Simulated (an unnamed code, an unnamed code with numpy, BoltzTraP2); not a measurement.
# Al2O3 (Corundum): band edges, effective masses and transport, part 2 of 2

Aim: where do the bands of Al2O3 (Corundum) have their extrema, how heavy are electrons and holes, and what Seebeck coefficient follows?

unnamed code; DFT LDA, scalar-relativistic, plane waves, PAW.

So far, gap on the ground-state mesh (eV): step 2 (a first look on a coarse mesh) 6.16; step 3 (relaxing the atoms, smearing width 0.02 eV) 6.18; step 5 (smearing width 0.01 eV, other band count) 6.18. Also hole density-of-states mass at 300 K (m_e): step 6 (transport from the interpolated bands) 10.2.

## Step 7: BoltzTraP2

A public code on the same bands checks the own sums.

This step: DFT LDA, scalar-relativistic, plane waves, PAW; rigid bands, constant relaxation time (BoltzTraP2 26.3.1).

Started as:

```console
$ btp2 -vv -n 4 interpolate -m 10 -e -0.18 -E 0.18 boltztrap.boltztrap
$ btp2 -vv -n 4 integrate interpolation.bt2 200:900:200
```

Wall time 9.1 s (4 threads of Arm Neoverse N1, shared host); peak memory 0.52 GiB.

Resolved: 1.6 or more steps of the interpolation mesh to the thermal or Fermi wavevector, and some 400 points in the thermal shell; interpolated between the rows of .condtens and .halltens to the stated doping; y agrees with x. Transport, by row, the first 40 of 48 rows:

| T (K) | doping (cm^-3, + holes) | mu - E_VBM (eV) | S x (uV/K) | S z (uV/K) | sigma/tau x (1/(Ω m s)) | sigma/tau z (1/(Ω m s)) | kappa_e/tau x (W/(m K s)) | kappa_e/tau z (W/(m K s)) | R_H xyz, B along z (cm³/C) | resolved by the mesh |
| --- | --- | --- | --- | --- | --- | --- | --- | --- | --- | --- |
| 200 | -1.00e21 | 6.972 | -18.1 | -23.1 | 5.68e19 | 5.22e19 | 2.52e14 | 2.24e14 | -0.00592 | no |
| 200 | -3.00e20 | 6.565 | -29.7 | -23 | 1.95e19 | 1.63e19 | 9.10e13 | 9.28e13 | -0.0202 | no |
| 200 | -1.00e20 | 6.37 | -37.6 | -35.6 | 7.28e18 | 6.22e18 | 2.91e13 | 3.21e13 | -0.0581 | no |
| 200 | -3.00e19 | 6.265 | -87.6 | -83.6 | 2.08e18 | 1.92e18 | 9.22e12 | 8.53e12 | -0.21 | no |
| 200 | -1.00e19 | 6.215 | -141.6 | -130.3 | 7.02e17 | 6.72e17 | 2.80e12 | 2.78e12 | -0.635 | no |
| 200 | -1.00e18 | 6.159 | -314.2 | -317.1 | 7.19e16 | 6.93e16 | 2.88e11 | 2.42e11 | -6.3 | no |
| 200 | 1.00e18 | 0.1075 | 728.5 | 752.1 | 7.28e15 | 8.06e15 | 2.34e10 | 2.92e10 | 5.27 | yes |
| 200 | 1.00e19 | 0.0676 | 530.2 | 553.9 | 7.28e16 | 8.07e16 | 2.36e11 | 2.94e11 | 0.528 | yes |
| 200 | 3.00e19 | 0.0484 | 435.7 | 459.3 | 2.18e17 | 2.43e17 | 7.11e11 | 8.87e11 | 0.177 | yes |
| 200 | 1.00e20 | 0.0266 | 332.4 | 355.9 | 7.28e17 | 8.17e17 | 2.40e12 | 3.00e12 | 0.0536 | yes |
| 200 | 3.00e20 | 0.0047 | 239.3 | 262 | 2.19e18 | 2.52e18 | 7.44e12 | 9.35e12 | 0.0185 | yes |
| 200 | 1.00e21 | -0.0272 | 141.7 | 160.6 | 7.35e18 | 9.24e18 | 2.71e13 | 3.55e13 | 0.00613 | yes |
| 400 | -1.00e21 | 6.969 | -21.2 | -20.4 | 5.44e19 | 4.97e19 | 5.16e14 | 4.74e14 | -0.00619 | yes |
| 400 | -3.00e20 | 6.561 | -38.4 | -37.1 | 1.91e19 | 1.74e19 | 1.78e14 | 1.67e14 | -0.0206 | no |
| 400 | -1.00e20 | 6.365 | -72.3 | -72.1 | 6.78e18 | 6.32e18 | 5.94e13 | 5.53e13 | -0.0621 | no |
| 400 | -3.00e19 | 6.254 | -141.3 | -142.3 | 2.08e18 | 1.92e18 | 1.70e13 | 1.60e13 | -0.209 | no |
| 400 | -1.00e19 | 6.192 | -221.1 | -218.8 | 6.94e17 | 6.49e17 | 5.45e12 | 5.23e12 | -0.632 | no |
| 400 | -1.00e18 | 6.102 | -410.9 | -408.2 | 6.98e16 | 6.59e16 | 5.34e11 | 5.07e11 | -6.33 | no |
| 400 | 1.00e18 | 0.2437 | 796.5 | 818.7 | 7.26e15 | 9.68e15 | 4.46e10 | 6.61e10 | 6.5 | yes |
| 400 | 1.00e19 | 0.1642 | 598.2 | 620.4 | 7.26e16 | 9.68e16 | 4.50e11 | 6.67e11 | 0.65 | yes |
| 400 | 3.00e19 | 0.1261 | 503.6 | 525.7 | 2.18e17 | 2.91e17 | 1.35e12 | 2.01e12 | 0.217 | yes |
| 400 | 1.00e20 | 0.0837 | 400 | 422 | 7.26e17 | 9.74e17 | 4.53e12 | 6.74e12 | 0.0654 | yes |
| 400 | 3.00e20 | 0.0432 | 305.8 | 327.3 | 2.18e18 | 2.96e18 | 1.38e13 | 2.06e13 | 0.0221 | yes |
| 400 | 1.00e21 | -0.0076 | 203.9 | 223.7 | 7.25e18 | 1.02e19 | 4.80e13 | 7.36e13 | 0.00692 | yes |
| 600 | -1.00e21 | 6.966 | -27.9 | -27 | 5.39e19 | 4.93e19 | 7.75e14 | 7.09e14 | -0.00624 | yes |
| 600 | -3.00e20 | 6.557 | -55.4 | -55 | 1.89e19 | 1.73e19 | 2.59e14 | 2.39e14 | -0.0208 | yes |
| 600 | -1.00e20 | 6.357 | -104.3 | -103.3 | 6.67e18 | 6.22e18 | 8.49e13 | 7.83e13 | -0.0626 | no |
| 600 | -3.00e19 | 6.234 | -184.9 | -185 | 2.05e18 | 1.91e18 | 2.41e13 | 2.23e13 | -0.209 | no |
| 600 | -1.00e19 | 6.158 | -271.2 | -270.4 | 6.88e17 | 6.41e17 | 7.84e12 | 7.34e12 | -0.628 | yes |
| 600 | -1.00e18 | 6.03 | -465.3 | -464 | 6.90e16 | 6.45e16 | 7.73e11 | 7.27e11 | -6.3 | yes |
| 600 | 1.00e18 | 0.3921 | 837.4 | 858.2 | 6.94e15 | 1.02e16 | 6.22e10 | 9.92e10 | 7.17 | yes |
| 600 | 1.00e19 | 0.2729 | 639.1 | 659.9 | 6.94e16 | 1.02e17 | 6.28e11 | 9.98e11 | 0.718 | yes |
| 600 | 3.00e19 | 0.2159 | 544.5 | 565.3 | 2.08e17 | 3.08e17 | 1.89e12 | 3.00e12 | 0.239 | yes |
| 600 | 1.00e20 | 0.1529 | 440.9 | 461.6 | 6.93e17 | 1.03e18 | 6.31e12 | 1.00e13 | 0.072 | yes |
| 600 | 3.00e20 | 0.0939 | 346.6 | 367 | 2.08e18 | 3.10e18 | 1.91e13 | 3.04e13 | 0.0242 | yes |
| 600 | 1.00e21 | 0.0238 | 244.3 | 263.7 | 6.85e18 | 1.05e19 | 6.49e13 | 1.05e14 | 0.00744 | yes |
| 800 | -1.00e21 | 6.962 | -36.2 | -35.5 | 5.37e19 | 4.91e19 | 1.02e15 | 9.32e14 | -0.00625 | yes |
| 800 | -3.00e20 | 6.55 | -72.6 | -72.1 | 1.87e19 | 1.72e19 | 3.33e14 | 3.06e14 | -0.0208 | yes |
| 800 | -1.00e20 | 6.344 | -131.5 | -130.4 | 6.59e18 | 6.12e18 | 1.08e14 | 9.96e13 | -0.0627 | yes |
| 800 | -3.00e19 | 6.208 | -218.6 | -218 | 2.02e18 | 1.88e18 | 3.10e13 | 2.86e13 | -0.209 | yes |

Where its mesh resolves the carriers it lies within 1 µV/K of the own sums, in the mean over directions.

## Step 8: Results

* gap: 6.179 eV, direct
* valence-band maximum: Γ
* conduction-band minimum: Γ
* electron masses (mₑ): 0.382, 0.382, 0.411
* hole masses along [100], from the top branch down (mₑ): 7.16, 0.46
* hole masses along [001], from the top branch down (mₑ): 0.352, 26.1, 26.1
* Seebeck coefficient at 300 K, p-type 1e19 cm⁻³ (x, y, z): 570, 570, 593 µV/K

Al2O3 (Corundum) has a direct gap of 6.18 eV at this level, from Γ to Γ, with conductivity masses of 0.39 mₑ (from the curvature) for electrons and 3.5 mₑ (thermal average) for holes. The conduction valley is nearly isotropic. At 1e20 cm⁻³ and 300 K the power factor over τ is larger for holes, by a factor of 5.7; equal relaxation times are assumed, which favours heavy bands. BoltzTraP2 and the finer own interpolation differ by 0 µV/K in the median over 10 shared points, 1 at most. Between 1e17 and 1e18 cm⁻³ the Seebeck coefficient of holes falls by 198 µV/K, the (k/e) ln 10 = 198 µV/K a decade of a non-degenerate gas. Semilocal functionals usually give gaps that are too small, and light masses that are too light along with them. The cell is held at the given size, where this functional leaves a pressure of -5.2 GPa; gaps, masses and elastic constants belong to that cell. Heavy hole masses rest on level differences of a few meV, which the changing plane-wave count disturbs at this cutoff; they can be off by a quarter.

Comparison with the measured values:

```
                 quantity  measured              LDA
band gap (least gap) (eV)       8.7  6.18 (-2.52 eV)
```

Measured values from pmc:5906618 (2018).

Verdict: The band gap is off by -2.52 eV: a clear miss. Local and semilocal functionals usually give gaps below the measured ones. An optical gap can lie under the band gap by the exciton's binding. Zero-point and thermal motion shift the measured gap.

[Launcher and loader lines and one remark on files are left out of these logs.]

[Logs are printed without paths, hosts, clocks, repeated set-up lines and the standing remarks that a program may print on its own settings, such as how far it seeks lower states.]

[Hosts, paths, dates, database ids (printed as entryN), source tags and the programs' standing remarks are cut or masked in the printed files.]
